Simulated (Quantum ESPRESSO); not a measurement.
# BaMn2Sb2: which magnetic order is lowest

Does BaMn2Sb2 prefer parallel or opposed moments, or none?

Program: Quantum ESPRESSO 7.5. Level of theory: PBE; plane waves with GBRV 1.5 PBE potentials, no spin-orbit coupling. Results are calculated unless marked as measured.

Most raw output is cut from this account.

## (1) The starting structure

The structure is tetragonal, space group I4/mmm (No. 139). Conventional cell: a = 4.530 Å, b = 4.530 Å, c = 12.944 Å, α = 90.00°, β = 90.00°, γ = 90.00°. Nearest to Ba lie 8 Sb at 3.66 Å and 8 Mn at 3.95 Å. Mn has 4 Sb at 2.70 Å and 4 Mn at 3.20 Å and 4 Ba at 3.95 Å nearest. Sb has 4 Mn at 2.70 Å and 1 Sb at 3.53 Å and 4 Ba at 3.66 Å nearest. Farther neighbours are not listed.

As a file:

```cif
data_structure
_symmetry_space_group_name_H-M 'P 1'
_symmetry_Int_Tables_number 1
_cell_length_a 7.2213
_cell_length_b 7.2213
_cell_length_c 7.2213
_cell_angle_alpha 143.438
_cell_angle_beta 143.438
_cell_angle_gamma 52.668
_cell_volume 132.83
loop_
_atom_site_label
_atom_site_type_symbol
_atom_site_fract_x
_atom_site_fract_y
_atom_site_fract_z
_atom_site_occupancy
Ba1 Ba 0.00000 0.00000 0.00000 1
Mn2 Mn 0.75000 0.25000 0.50000 1
Mn3 Mn 0.25000 0.75000 0.50000 1
Sb4 Sb 0.63623 0.63623 0.00000 1
Sb5 Sb 0.36377 0.36377 0.00000 1
```

The cell comes from Materials Project 2023-11-01, a database of computed structures, and need not be the stable phase.

## (2) Start 1: ferro ++

The signs are those of the starting moments on the seeded atoms, the atoms that are given a moment.

ASE passes magmoms on as starting_magnetization. pw.x reads values of 1 or more as Bohr magnetons; where all are smaller, it reads them as fractions of the valence charge.

pw.py reads:

```python
from ase import Atoms
from ase.calculators.espresso import Espresso, EspressoProfile

atoms = Atoms(['Ba', 'Mn', 'Mn', 'Sb', 'Sb'],
    cell=[[-2.265153, 2.265153, 6.471912],
         [2.265153, -2.265153, 6.471912],
         [2.265153, 2.265153, -6.471912]],
    scaled_positions=[[0.0, 0.0, 0.0],
         [0.75, 0.25, 0.5],
         [0.25, 0.75, 0.5],
         [0.636233, 0.636233, 0.0],
         [0.363767, 0.363767, 0.0]],
    pbc=True,
    magmoms=[0.0, 3.5, 3.5, 0.0, 0.0])
input_data = {
    'control': {'calculation': 'scf', 'prefix': 'pwscf', 'outdir': './tmp', 'disk_io': 'nowf'},
    'system': {'ecutwfc': 40.0, 'ecutrho': 280.0, 'nbnd': 49, 'occupations': 'smearing', 'smearing': 'fd', 'degauss': 0.00999582, 'nspin': 2},
    'electrons': {'conv_thr': 1e-08, 'electron_maxstep': 150, 'mixing_beta': 0.3},
}
atoms.calc = Espresso(
    profile=EspressoProfile(command='mpirun -n 4 pw.x -nk 4', pseudo_dir='pseudo'),
    pseudopotentials={'Sb': 'sb_pbe_v1.4.uspp.F.UPF', 'Mn': 'mn_pbe_v1.5.uspp.F.UPF', 'Ba': 'ba_pbe_v1.uspp.F.UPF'},
    input_data=input_data,
    kpts=(8, 8, 8),
    koffset=(0, 0, 0))
atoms.get_potential_energy()
energy = atoms.calc.results['free_energy']
print(f'free energy: {energy:.6f} eV')
print('site moments (muB):', atoms.get_magnetic_moments().round(3))
```

Command:

```sh
OMP_NUM_THREADS=1 python3 pw.py > pw.log
```

Wall time 5.3 min (4 MPI ranks of AMD EPYC 7R43, shared host); peak memory 1.4 GiB.

Spin moment in the atom's sphere by atom:

| atom | spin moment in the atom's sphere (μB) |
| --- | --- |
| Ba1 | 0.04 |
| Mn2 | 3.60 |
| Mn3 | 3.60 |
| Sb4 | -0.06 |
| Sb5 | -0.06 |

Numbers from this step:

```
smearing term TS       : 0.2585 eV
magnetization          : 7.626 μB
absolute magnetization : 8.076 μB
final state            : ferromagnetic
```

## (3) Run 2 (antiferro +−)

Changes to pw.py since step 2:

```diff
@@ -13,6 +13,6 @@
     pbc=True,
-    magmoms=[0.0, 3.5, 3.5, 0.0, 0.0])
+    magmoms=[0.0, 3.5, -3.5, 0.0, 0.0])
 input_data = {
     'control': {'calculation': 'scf', 'prefix': 'pwscf', 'outdir': './tmp', 'disk_io': 'nowf'},
-    'system': {'ecutwfc': 40.0, 'ecutrho': 280.0, 'nbnd': 49, 'occupations': 'smearing', 'smearing': 'fd', 'degauss': 0.00999582, 'nspin': 2},
+    'system': {'ecutwfc': 40.0, 'ecutrho': 280.0, 'nbnd': 45, 'occupations': 'smearing', 'smearing': 'fd', 'degauss': 0.00999582, 'nspin': 2},
     'electrons': {'conv_thr': 1e-08, 'electron_maxstep': 150, 'mixing_beta': 0.3},
```

Command:

```sh
OMP_NUM_THREADS=1 python3 pw.py > pw.log
```

It took 5.2 min on 4 MPI ranks; peak memory 1.4 GiB.

Spin moment in the atom's sphere by atom:

| atom | spin moment in the atom's sphere (μB) |
| --- | --- |
| Ba1 | 0.00 |
| Mn2 | 3.67 |
| Mn3 | -3.67 |
| Sb4 | 0.00 |
| Sb5 | 0.00 |

Numbers from this step:

```
smearing term TS       : 0.1057 eV
magnetization          : 0 μB
absolute magnetization : 8.225 μB
final state            : antiferromagnetic
```

## (4) Run 3, typed as no spin polarisation

Changes to pw.py since step 3:

```diff
@@ -12,7 +12,6 @@
          [0.363767, 0.363767, 0.0]],
-    pbc=True,
-    magmoms=[0.0, 3.5, -3.5, 0.0, 0.0])
+    pbc=True)
 input_data = {
     'control': {'calculation': 'scf', 'prefix': 'pwscf', 'outdir': './tmp', 'disk_io': 'nowf'},
-    'system': {'ecutwfc': 40.0, 'ecutrho': 280.0, 'nbnd': 45, 'occupations': 'smearing', 'smearing': 'fd', 'degauss': 0.00999582, 'nspin': 2},
+    'system': {'ecutwfc': 40.0, 'ecutrho': 280.0, 'nbnd': 45, 'occupations': 'smearing', 'smearing': 'fd', 'degauss': 0.00999582},
     'electrons': {'conv_thr': 1e-08, 'electron_maxstep': 150, 'mixing_beta': 0.3},
@@ -28,2 +27 @@
 print(f'free energy: {energy:.6f} eV')
-print('site moments (muB):', atoms.get_magnetic_moments().round(3))
```

Command:

```sh
OMP_NUM_THREADS=1 python3 pw.py > pw.log
```

Run time: 2.7 min. Hardware: 4 MPI ranks; peak memory 1.1 GiB; 11 min of CPU time.

Numbers from this step:

```yaml
smearing_term_ts: 0.5975 eV
final_state: non-magnetic (no spin polarisation)
```

## (5) An input with a fault

One input was spoiled on purpose, to see how the program answers.

pw.in reads:

```
&CONTROL
  calculation = 'scf'
  prefix = 'pwscf'
  outdir = './tmp'
  pseudo_dir = './pseudo'
  disk_io = 'nowf'
/
&SYSTEM
  ibrav = 0
  nat = 5
  ntyp = 3
  ecutwfc = 40
  ecutrho = 280
  nbnd = 49
  occupations = 'smearing'
  smearing = 'fd'
  degauss = 0.00999582
  nspin = 2
  starting_magnetization(1) = 0
  starting_magnetization(2) = 0.2333
  starting_magnetization(3) = 0
/
&ELECTRONS
  conv_thr = 1d-08
  electron_maxstep = 100
  mixing_beta = 0.3
/
ATOMIC_SPECIES
Ba    137.3270 ba_pbe_v1.uspp.F.UPF
Mn     54.9380 mn_pbe_v1.5.uspp.F.UPF
Sb    121.7600 sb_pbe_v1.4.uspp.F.UPF
CELL_PARAMETERS angstrom
  -2.2651530000    2.2651530000    6.4719120000
   2.2651530000   -2.2651530000    6.4719120000
   2.2651530000    2.2651530000   -6.4719120000
ATOMIC_POSITIONS crystal
Ba      0.0000000000    0.0000000000    0.0000000000
Mn      0.7500000000    0.2500000000    0.5000000000
Mn      0.2500000000    0.7500000000    0.5000000000
Sb      0.6362330000    0.6362330000    0.0000000000
Sb      0.3637670000    0.3637670000    0.0000000000
K_POINTS automatic
8 8 8 0 0 0
HUBBARD {ortho-atomic}
U Mn-3d 25.0000
```

Command:

```sh
OMP_NUM_THREADS=1 mpirun -n 4 pw.x -nk 4 -in pw.in > pw.out
```

The job ended after 3.6 min (4 MPI ranks; peak memory 1.4 GiB).

Convergence was reached, yet the input spoils the result.

The fault in the input: an enormous U.

## (6) Energies of the orders

An order is kept where moments of 0.15 μB or more survive with the typed signs; meshes match where a doubled cell samples the same k points as the first cell.

Orders:

| start | final state | typed order kept | energy over the lowest (meV a seeded atom) | largest site moment (μB) | net moment (μB a cell of the first run) | mesh matched | CPU time (s) |
| --- | --- | --- | --- | --- | --- | --- | --- |
| ferro ++ | ferromagnetic | yes | 196.9 | 3.601 | 7.626 | yes | 1275 |
| antiferro +- | antiferromagnetic | yes | 0 | 3.669 | 0 | yes | 1252 |
| no spin polarisation | non-magnetic | - | 1106 | 0 | 0 | yes | 641.5 |

## (7) Results

```
lowest state found      : antiferromagnetic (from antiferro +-)
largest site moment     : 3.67 μB
next state with moments : ferromagnetic, 197 meV a seeded atom higher
state without moments   : 1106 meV a seeded atom higher
```

Forming the moments gains more than four times the spread of the orders, as local moments do. The smearing terms TS of the orders run from 53 to 129 meV a seeded atom, so the differences would change at a smaller width: an order with a larger TS is lowered more by the smearing. This is the lowest of 3 collinear or spinless starts, no proof of the ground state. Energies are free energies at an electronic temperature of 1580 K, which lowers moments and differences where the moments are itinerant.

[Logs and program files are shortened in this print: banners, set-up blocks, solver, clock and traceback lines can be left out without a mark of their own.]

[Logs are printed without paths, hosts, clocks, repeated set-up lines and the standing remarks that a program may print on its own settings, such as how far it seeks lower states.]

[Hosts, paths, dates, database ids (printed as entryN), source tags and the programs' standing remarks are cut or masked in the printed files.]

[Where a cell is said to come from a database of computed structures, the database is the Materials Project.]
